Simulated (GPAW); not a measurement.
# Core-hole calculation of the Se K edge in MgSe (P6_3mc)

Aim: the near-edge shape at the Se K edge of MgSe (P6_3mc), and what the core hole does to it.

Program: GPAW 26.7.0. Level of theory: X-ray absorption from dipole matrix elements to empty bands, plane-wave PAW LDA. Results are calculated unless marked as measured.

This is a report of a sequence of runs, with most program output left out.

## Step 1: Set-up

The structure is hexagonal, space group P6_3mc (No. 186). Conventional cell: a = 4.221 Å, b = 4.221 Å, c = 6.817 Å, α = 90.00°, β = 90.00°, γ = 120.00°. Nearest to Se lie 4 Mg at 2.57 to 2.58 Å. Nearest to Mg lie 4 Se at 2.57 to 2.58 Å. Farther neighbours and most contacts between anions are not listed.

## Step 2: The field without a hole

A plain self-consistent run shows whether there is a gap, which decides the set-up of the core-hole run.

Input file scf.py:

```python
import numpy as np
from ase import Atoms
from ase.parallel import parprint, paropen
from gpaw import GPAW, PW, FermiDirac, Mixer, MixerDif, setup_paths
from gpaw.test import gen
setup_paths.insert(0, '.')
gen('Se', name='nch1s', xcname='LDA', corehole=(1, 0, 0), write_xml=True)
from gpaw.mpi import world
world.barrier()

atoms = Atoms('Se2Mg2',
    cell=[[4.22146721, 0, 0],
     [-2.11073361, 3.65589785, 0],
     [0, 0, 6.81671783]],
    scaled_positions=[[0.33333333, 0.66666667, 0.37668776],
     [0.66666667, 0.33333333, 0.87668776],
     [0.33333333, 0.66666667, 0.99831224],
     [0.66666667, 0.33333333, 0.49831224]],
    pbc=True)
atoms.calc = calc = GPAW(legacy_gpaw=True, mode=PW(430, force_complex_dtype=True), xc='LDA', setups={0: 'nch1s'},
    kpts={'size': (7, 7, 4), 'gamma': True}, occupations=FermiDirac(0.05),
    charge=0, mixer=Mixer(0.1, 5, 50), maxiter=150,
    convergence={'density': 0.0001, 'eigenstates': 1e-6}, txt='scf.txt')
energy = atoms.get_potential_energy() + calc.get_reference_energy()
ef = calc.get_fermi_level()
out = dict(energy=energy, fermi=ef, forces=atoms.get_forces().tolist())
parprint(f'all-electron energy {energy:.4f} eV, Fermi level {ef:.4f} eV')
ev = np.array([[calc.get_eigenvalues(k, s) for k in range(len(calc.get_ibz_k_points()))] for s in range(calc.get_number_of_spins())])
out['homo'], out['lumo'], out['counts'] = ev[ev < ef].max(), ev[ev > ef].min(), sorted(set((ev < ef).sum((0, 2)).tolist()))
out['filled'] = (ev[:, 0] < ef).sum(1).tolist()
import json
with paropen('out.json', 'w') as f:
    json.dump(out, f)
```

On the command line:

```
$ OMP_NUM_THREADS=1 mpirun -n 4 gpaw python scf.py
```

Wall time 19 s (4 MPI ranks of Intel Xeon Platinum 8488C (Sapphire Rapids), shared host); peak memory 0.21 GiB.

The mesh shows a gap of 2.41 eV, so the hole is first treated in a charged cell, without the excited electron.

## Step 3: Spectrum without a core hole, Se atom 1

Without a hole the spectrum is the empty density of states of the right symmetry on the absorber, weighted by matrix elements. It needs only the small cell and serves as the baseline. The data set with a hole of occupation 0 only carries the core orbital.

The absorber has 4 Mg at 2.57 Å (tetrahedral, site symmetry 3m).

Input file xas.py:

```python
import numpy as np
from ase import Atoms
from ase.parallel import parprint, paropen
from gpaw import GPAW, PW, FermiDirac, Mixer, MixerDif, setup_paths
from gpaw.test import gen
setup_paths.insert(0, '.')
gen('Se', name='nch1s', xcname='LDA', corehole=(1, 0, 0), write_xml=True)
from gpaw.mpi import world
world.barrier()

atoms = Atoms('Se2Mg2',
    cell=[[4.22146721, 0, 0],
     [-2.11073361, 3.65589785, 0],
     [0, 0, 6.81671783]],
    scaled_positions=[[0.33333333, 0.66666667, 0.37668776],
     [0.66666667, 0.33333333, 0.87668776],
     [0.33333333, 0.66666667, 0.99831224],
     [0.66666667, 0.33333333, 0.49831224]],
    pbc=True)
atoms.calc = calc = GPAW(legacy_gpaw=True, mode=PW(430, force_complex_dtype=True), xc='LDA', setups={0: 'nch1s'},
    kpts={'size': (7, 7, 4), 'gamma': True}, occupations=FermiDirac(0.02),
    charge=0, mixer=Mixer(0.1, 5, 50), maxiter=150,
    convergence={'density': 0.0001, 'eigenstates': 1e-6}, txt='scf.txt')
energy = atoms.get_potential_energy() + calc.get_reference_energy()
ef = calc.get_fermi_level()
out = dict(energy=energy, fermi=ef, forces=atoms.get_forces().tolist())
parprint(f'all-electron energy {energy:.4f} eV, Fermi level {ef:.4f} eV')
ev = np.array([[calc.get_eigenvalues(k, s) for k in range(len(calc.get_ibz_k_points()))] for s in range(calc.get_number_of_spins())])
out['homo'], out['lumo'], out['counts'] = ev[ev < ef].max(), ev[ev > ef].min(), sorted(set((ev < ef).sum((0, 2)).tolist()))
out['filled'] = (ev[:, 0] < ef).sum(1).tolist()

from ase.units import Ha
from gpaw.xas import dipole_matrix_elements
nb = int(calc.get_number_of_electrons() / 2) + 66
top, nb = nb, nb + 8 + nb // 12
nscf = calc.fixed_density(kpts={'size': (5, 5, 3), 'gamma': True}, nbands=nb,
    convergence={'bands': top, 'eigenstates': 5e-3}, maxiter=60, txt='nscf.txt')
cell = atoms.cell.array
ops = [cell.T @ U.T @ np.linalg.inv(cell.T) for U in nscf.wfs.kd.symmetry.op_scc]
filled = [16]  # bands filled in the ground state, by spin
E = np.arange(-25, 34, 0.1)
fwhm = np.interp(E, [4, 25], [2.33, 3.5])
Y, X, zero, highest = 0, 0, 1e9, 1e9
for spin in range(nscf.get_number_of_spins()):
    wfs = nscf.wfs
    mine = wfs.bd.get_slice()  # this rank's bands
    A = dipole_matrix_elements(wfs.setups[0])
    eps = np.zeros((wfs.kd.nibzkpts, nb))
    d = np.zeros((3, A.shape[1], wfs.kd.nibzkpts, nb), complex)
    for kpt in wfs.kpt_u:
        if kpt.s == spin and 0 in kpt.P_ani:
            eps[kpt.k, mine] = kpt.eps_n * Ha
            d[:, :, kpt.k, mine] = (kpt.weight * wfs.nspins / 2) ** 0.5 * np.inner(A, kpt.P_ani[0])
    world.sum(eps)
    world.sum(d)
    T = np.einsum('amkn,bmkn->abkn', d, d.conj()).real
    T = sum(np.einsum('ai,ijkn,bj->abkn', R, T, R) for R in ops) / len(ops)
    empty = np.ones_like(eps, bool) & (np.arange(nb) >= filled[spin])
    zero, highest = min(zero, eps[empty].min()), min(highest, eps[:, top - 1].min())
    lines = [(eps, T, empty)] if spin == 0 else lines + [(eps, T, empty)]
for eps, T, empty in lines:
    f = np.einsum('aakn->akn', T).reshape(3, -1)
    x = eps.ravel() - zero
    w = np.interp(x, E, fwhm) / 2.35482
    g = np.exp(-0.5 * ((E[:, None] - x) / w) ** 2) / (w * (2 * np.pi) ** 0.5)
    Y = Y + (f * empty.ravel()) @ g.T
    X = X + (f * ~empty.ravel()) @ g.T
out.update(E=E.round(2).tolist(), xas=Y.tolist(), xes=X.tolist(), zero=zero, valid=highest - zero, nk=len(eps), nb=nb)
for i in range(0, len(E), 10):
    parprint(f'{E[i]:7.2f}', *(f'{v:10.3e}' for v in Y[:, i]))
import json
with paropen('out.json', 'w') as f:
    json.dump(out, f)
```

On the command line:

```
$ OMP_NUM_THREADS=1 mpirun -n 4 gpaw python xas.py
```

It took 34 s on 4 MPI ranks; peak memory 0.29 GiB; 2.3 min of CPU time.

The Se K spectrum, Se atom 1, no core hole (energy from the lowest empty level; intensity scaled to a mean of 1 over the first 20 eV; polarised curves are means over the symmetry-equivalent atoms):

```
E (eV)  isotropic  ε ⊥ c  ε ∥ c
  -2.0       0.00   0.00   0.00
  -1.5       0.00   0.00   0.00
  -1.0       0.01   0.00   0.01
  -0.5       0.02   0.02   0.02
   0.0       0.05   0.05   0.06
   0.5       0.12   0.11   0.13
   1.0       0.23   0.22   0.26
   1.5       0.40   0.38   0.42
   2.0       0.60   0.60   0.61
   2.5       0.82   0.84   0.79
   3.0       1.03   1.07   0.95
   3.5       1.20   1.24   1.11
   4.0       1.32   1.34   1.29
   4.5       1.42   1.39   1.48
   5.0       1.50   1.42   1.64
   5.5       1.53   1.45   1.68
   6.0       1.50   1.47   1.57
   6.5       1.41   1.44   1.34
   7.0       1.29   1.38   1.12
   7.5       1.17   1.26   0.99
   8.0       1.05   1.10   0.94
   8.5       0.93   0.93   0.93
   9.0       0.81   0.76   0.91
   9.5       0.71   0.63   0.86
  10.0       0.67   0.60   0.82
  10.5       0.71   0.67   0.80
  11.0       0.82   0.82   0.82
  11.5       0.96   1.01   0.86
  12.0       1.07   1.15   0.91
  12.5       1.10   1.18   0.94
  13.0       1.07   1.12   0.98
  13.5       1.01   1.01   1.02
  14.0       0.96   0.91   1.07
  14.5       0.94   0.86   1.10
  15.0       0.97   0.89   1.13
  15.5       1.04   0.98   1.15
  16.0       1.12   1.09   1.17
  16.5       1.19   1.20   1.17
  17.0       1.23   1.27   1.15
  17.5       1.22   1.27   1.11
  18.0       1.16   1.22   1.05
  18.5       1.08   1.12   1.00
  19.0       1.00   1.01   0.98
  19.5       0.94   0.92   0.98
  20.0       0.91   0.87   1.00
  20.5       0.91   0.87   1.01
  21.0       0.94   0.91   1.00
  21.5       0.98   0.99   0.97
  22.0       1.03   1.07   0.94
  22.5       1.07   1.14   0.92
  23.0       1.09   1.18   0.91
  23.5       1.08   1.17   0.92
  24.0       1.05   1.11   0.93
  24.5       0.99   1.02   0.93
  25.0       0.91   0.91   0.91
  25.5       0.82   0.79   0.88
  26.0       0.74   0.69   0.84
  26.5       0.69   0.63   0.81
  27.0       0.65   0.59   0.77
  27.5       0.63   0.58   0.75
  28.0       0.63   0.58   0.73
  28.5       0.64   0.60   0.71
  29.0       0.65   0.63   0.69
  29.5       0.67   0.66   0.68
  30.0       0.68   0.69   0.67
  30.5       0.70   0.72   0.67
  31.0       0.72   0.74   0.68
  31.5       0.73   0.75   0.69
  32.0       0.72   0.74   0.70
```

Main maxima below 30 eV (height): 5.6 eV (1.53), 12.4 eV (1.10), 17.2 eV (1.23) and 23.2 eV (1.09). A K edge sees empty p states on the absorber.

The same matrix elements for filled bands give the Se K emission of Se atom 1 (ground-state approximation; energy from the lowest empty level, largest value 1):

```
E (eV)  emission
-24.00      0.00
-23.25      0.00
-22.50      0.00
-21.75      0.00
-21.00      0.00
-20.25      0.00
-19.50      0.00
-18.75      0.00
-18.00      0.00
-17.25      0.00
-16.50      0.00
-15.75      0.00
-15.00      0.00
-14.25      0.00
-13.50      0.00
-12.75      0.00
-12.00      0.00
-11.25      0.00
-10.50      0.00
 -9.75      0.00
 -9.00      0.00
 -8.25      0.00
 -7.50      0.02
 -6.75      0.10
 -6.00      0.26
 -5.25      0.51
 -4.50      0.77
 -3.75      0.98
 -3.00      0.93
 -2.25      0.60
 -1.50      0.24
 -0.75      0.06
  0.00      0.01
  0.75      0.00
  1.50      0.00
  2.25      0.00
  3.00      0.00
```

Emission maxima: -3.4 eV (1.00).

## Step 4: Supercell without a hole, the energy reference

The photon energy needs a difference of total energies, so the cell and mesh of the coming hole run are first run without a hole.

scf.py: that of step 2 with these lines changed.

```diff
@@ -10,13 +10,21 @@
 
-atoms = Atoms('Se2Mg2',
-    cell=[[4.22146721, 0, 0],
-     [-2.11073361, 3.65589785, 0],
-     [0, 0, 6.81671783]],
-    scaled_positions=[[0.33333333, 0.66666667, 0.37668776],
-     [0.66666667, 0.33333333, 0.87668776],
-     [0.33333333, 0.66666667, 0.99831224],
-     [0.66666667, 0.33333333, 0.49831224]],
+atoms = Atoms('Se6Mg6',
+    cell=[[6.33220082, 3.65589785, 0],
+     [6.33220082, -3.65589785, 0],
+     [-4.22146721, 0, -6.81671783]],
+    scaled_positions=[[0.20777075, 0.54110408, 0.62331224],
+     [0.54110408, 0.87443741, 0.62331224],
+     [0.87443741, 0.20777075, 0.62331224],
+     [0.04110408, 0.70777075, 0.12331224],
+     [0.37443741, 0.04110408, 0.12331224],
+     [0.70777075, 0.37443741, 0.12331224],
+     [0.00056259, 0.33389592, 0.00168776],
+     [0.33389592, 0.66722925, 0.00168776],
+     [0.66722925, 0.00056259, 0.00168776],
+     [0.16722925, 0.83389592, 0.50168776],
+     [0.50056259, 0.16722925, 0.50168776],
+     [0.83389592, 0.50056259, 0.50168776]],
     pbc=True)
 atoms.calc = calc = GPAW(legacy_gpaw=True, mode=PW(430, force_complex_dtype=True), xc='LDA', setups={0: 'nch1s'},
-    kpts={'size': (7, 7, 4), 'gamma': True}, occupations=FermiDirac(0.05),
+    kpts={'size': (3, 3, 3), 'gamma': True}, occupations=FermiDirac(0.02),
     charge=0, mixer=Mixer(0.1, 5, 50), maxiter=150,
```

On the command line:

```
$ OMP_NUM_THREADS=1 mpirun -n 4 gpaw python scf.py
```

Run time: 39 s. Hardware: 4 MPI ranks; peak memory 0.3 GiB.

Reference energy: -428717.387 eV with the cores included.

## Step 5: Spectrum with FCH, Se atom 1

The holes are 7.3 Å apart. In GPAW the data set carries the hole's charge, so charge=0 means a charged cell and charge=-1 a neutral one. The excited electron is left out and a uniform background balances the charge. After the field has converged, empty bands are computed with the density fixed and the dipole matrix elements are summed.

xas.py: that of step 3 with these lines changed.

```diff
@@ -6,3 +6,3 @@
 setup_paths.insert(0, '.')
-gen('Se', name='nch1s', xcname='LDA', corehole=(1, 0, 0), write_xml=True)
+gen('Se', name='fch1s', xcname='LDA', corehole=(1, 0, 1), write_xml=True)
 from gpaw.mpi import world
@@ -10,13 +10,21 @@
 
-atoms = Atoms('Se2Mg2',
-    cell=[[4.22146721, 0, 0],
-     [-2.11073361, 3.65589785, 0],
-     [0, 0, 6.81671783]],
-    scaled_positions=[[0.33333333, 0.66666667, 0.37668776],
-     [0.66666667, 0.33333333, 0.87668776],
-     [0.33333333, 0.66666667, 0.99831224],
-     [0.66666667, 0.33333333, 0.49831224]],
+atoms = Atoms('Se6Mg6',
+    cell=[[6.33220082, 3.65589785, 0],
+     [6.33220082, -3.65589785, 0],
+     [-4.22146721, 0, -6.81671783]],
+    scaled_positions=[[0.20777075, 0.54110408, 0.62331224],
+     [0.54110408, 0.87443741, 0.62331224],
+     [0.87443741, 0.20777075, 0.62331224],
+     [0.04110408, 0.70777075, 0.12331224],
+     [0.37443741, 0.04110408, 0.12331224],
+     [0.70777075, 0.37443741, 0.12331224],
+     [0.00056259, 0.33389592, 0.00168776],
+     [0.33389592, 0.66722925, 0.00168776],
+     [0.66722925, 0.00056259, 0.00168776],
+     [0.16722925, 0.83389592, 0.50168776],
+     [0.50056259, 0.16722925, 0.50168776],
+     [0.83389592, 0.50056259, 0.50168776]],
     pbc=True)
-atoms.calc = calc = GPAW(legacy_gpaw=True, mode=PW(430, force_complex_dtype=True), xc='LDA', setups={0: 'nch1s'},
-    kpts={'size': (7, 7, 4), 'gamma': True}, occupations=FermiDirac(0.02),
+atoms.calc = calc = GPAW(legacy_gpaw=True, mode=PW(430, force_complex_dtype=True), xc='LDA', setups={0: 'fch1s'},
+    kpts={'size': (3, 3, 3), 'gamma': True}, occupations=FermiDirac(0.02),
     charge=0, mixer=Mixer(0.1, 5, 50), maxiter=150,
@@ -33,5 +41,5 @@
 from gpaw.xas import dipole_matrix_elements
-nb = int(calc.get_number_of_electrons() / 2) + 66
+nb = int(calc.get_number_of_electrons() / 2) + 190
 top, nb = nb, nb + 8 + nb // 12
-nscf = calc.fixed_density(kpts={'size': (5, 5, 3), 'gamma': True}, nbands=nb,
+nscf = calc.fixed_density(kpts={'size': (3, 3, 3), 'gamma': True}, nbands=nb,
     convergence={'bands': top, 'eigenstates': 5e-3}, maxiter=60, txt='nscf.txt')
@@ -39,4 +47,4 @@
 ops = [cell.T @ U.T @ np.linalg.inv(cell.T) for U in nscf.wfs.kd.symmetry.op_scc]
-filled = [16]  # bands filled in the ground state, by spin
-E = np.arange(-25, 34, 0.1)
+filled = [48]  # bands filled in the ground state, by spin
+E = np.arange(-6, 34, 0.1)
 fwhm = np.interp(E, [4, 25], [2.33, 3.5])
```

On the command line:

```
$ OMP_NUM_THREADS=1 mpirun -n 4 gpaw python xas.py
```

It took 2 min on 4 MPI ranks; peak memory 0.52 GiB.

The Se K spectrum, Se atom 1, full core hole (charged cell) (energy from the lowest empty level; intensity scaled to a mean of 1 over the first 20 eV; polarised curves are means over the symmetry-equivalent atoms):

```
E (eV)  isotropic  ε ⊥ c  ε ∥ c
  -2.0       0.00   0.00   0.00
  -1.4       0.00   0.00   0.00
  -0.8       0.01   0.01   0.01
  -0.2       0.04   0.04   0.04
   0.4       0.13   0.13   0.13
   1.0       0.30   0.30   0.30
   1.6       0.57   0.57   0.57
   2.2       0.88   0.89   0.87
   2.8       1.19   1.22   1.14
   3.4       1.45   1.50   1.35
   4.0       1.60   1.64   1.53
   4.6       1.64   1.62   1.67
   5.2       1.55   1.50   1.67
   5.8       1.37   1.32   1.48
   6.4       1.17   1.16   1.19
   7.0       1.00   1.03   0.93
   7.6       0.89   0.93   0.80
   8.2       0.81   0.83   0.77
   8.8       0.75   0.74   0.78
   9.4       0.72   0.69   0.76
  10.0       0.74   0.72   0.77
  10.6       0.81   0.80   0.81
  11.2       0.89   0.90   0.88
  11.8       0.96   0.97   0.93
  12.4       0.99   1.01   0.95
  13.0       1.01   1.02   0.98
  13.6       1.04   1.04   1.03
  14.2       1.08   1.07   1.11
  14.8       1.13   1.11   1.17
  15.4       1.16   1.14   1.21
  16.0       1.16   1.14   1.19
  16.6       1.12   1.11   1.13
  17.2       1.05   1.05   1.05
  17.8       1.00   1.01   0.98
  18.4       0.96   0.98   0.93
  19.0       0.95   0.97   0.91
  19.6       0.95   0.97   0.91
  20.2       0.96   0.98   0.93
  20.8       0.97   0.98   0.94
  21.4       0.97   0.99   0.93
  22.0       0.96   0.98   0.91
  22.6       0.93   0.96   0.88
  23.2       0.90   0.92   0.85
  23.8       0.86   0.88   0.83
  24.4       0.82   0.82   0.81
  25.0       0.77   0.76   0.79
  25.6       0.73   0.71   0.78
  26.2       0.69   0.66   0.77
  26.8       0.66   0.62   0.75
  27.4       0.64   0.60   0.72
  28.0       0.63   0.60   0.70
  28.6       0.63   0.60   0.67
  29.2       0.63   0.62   0.66
  29.8       0.64   0.63   0.65
  30.4       0.66   0.66   0.66
  31.0       0.68   0.68   0.67
  31.6       0.70   0.70   0.70
```

Main maxima below 30 eV (height): 4.4 eV (1.64) and 15.6 eV (1.16). 

## Step 6: Cell without a hole, the energy reference

The cell and mesh change for the next run, so it gets a reference energy of its own.

Input file scf.py:

```python
import numpy as np
from ase import Atoms
from ase.parallel import parprint, paropen
from gpaw import GPAW, PW, FermiDirac, Mixer, MixerDif, setup_paths
from gpaw.test import gen
setup_paths.insert(0, '.')
gen('Se', name='nch1s', xcname='LDA', corehole=(1, 0, 0), write_xml=True)
from gpaw.mpi import world
world.barrier()

atoms = Atoms('Se2Mg2',
    cell=[[4.22146721, 0, 0],
     [2.11073361, 3.65589785, 0],
     [0, 0, 6.81671783]],
    scaled_positions=[[0.66666667, 0.66666667, 0.37668776],
     [0.33333333, 0.33333333, 0.87668776],
     [0.66666667, 0.66666667, 0.99831224],
     [0.33333333, 0.33333333, 0.49831224]],
    pbc=True)
atoms.calc = calc = GPAW(legacy_gpaw=True, mode=PW(430, force_complex_dtype=True), xc='LDA', setups={0: 'nch1s'},
    kpts={'size': (5, 5, 3), 'gamma': True}, occupations=FermiDirac(0.02),
    charge=0, mixer=Mixer(0.1, 5, 50), maxiter=150,
    convergence={'density': 0.0001, 'eigenstates': 1e-6}, txt='scf.txt')
energy = atoms.get_potential_energy() + calc.get_reference_energy()
ef = calc.get_fermi_level()
out = dict(energy=energy, fermi=ef, forces=atoms.get_forces().tolist())
parprint(f'all-electron energy {energy:.4f} eV, Fermi level {ef:.4f} eV')
ev = np.array([[calc.get_eigenvalues(k, s) for k in range(len(calc.get_ibz_k_points()))] for s in range(calc.get_number_of_spins())])
out['homo'], out['lumo'], out['counts'] = ev[ev < ef].max(), ev[ev > ef].min(), sorted(set((ev < ef).sum((0, 2)).tolist()))
out['filled'] = (ev[:, 0] < ef).sum(1).tolist()
import json
with paropen('out.json', 'w') as f:
    json.dump(out, f)
```

On the command line:

```
$ OMP_NUM_THREADS=1 mpirun -n 4 gpaw python scf.py
```

Wall time 10 s (4 MPI ranks); peak memory 0.2 GiB.

(Continued in part 2 of 2.)

[Logs are printed without paths, hosts, clocks, repeated set-up lines and the standing remarks that a program may print on its own settings, such as how far it seeks lower states.]

[Hosts, paths, dates, database ids (printed as entryN), source tags and the programs' standing remarks are cut or masked in the printed files.]

[Lists of maxima count a maximum above −3 eV only where it reaches 4 % of the highest in the window and stands out from its surroundings by 2 % of it (1.5 % where it reaches 55 %); shoulders and weaker maxima are passed over, and of the rest the first, up to two pre-edge ones and the few strongest are named.]
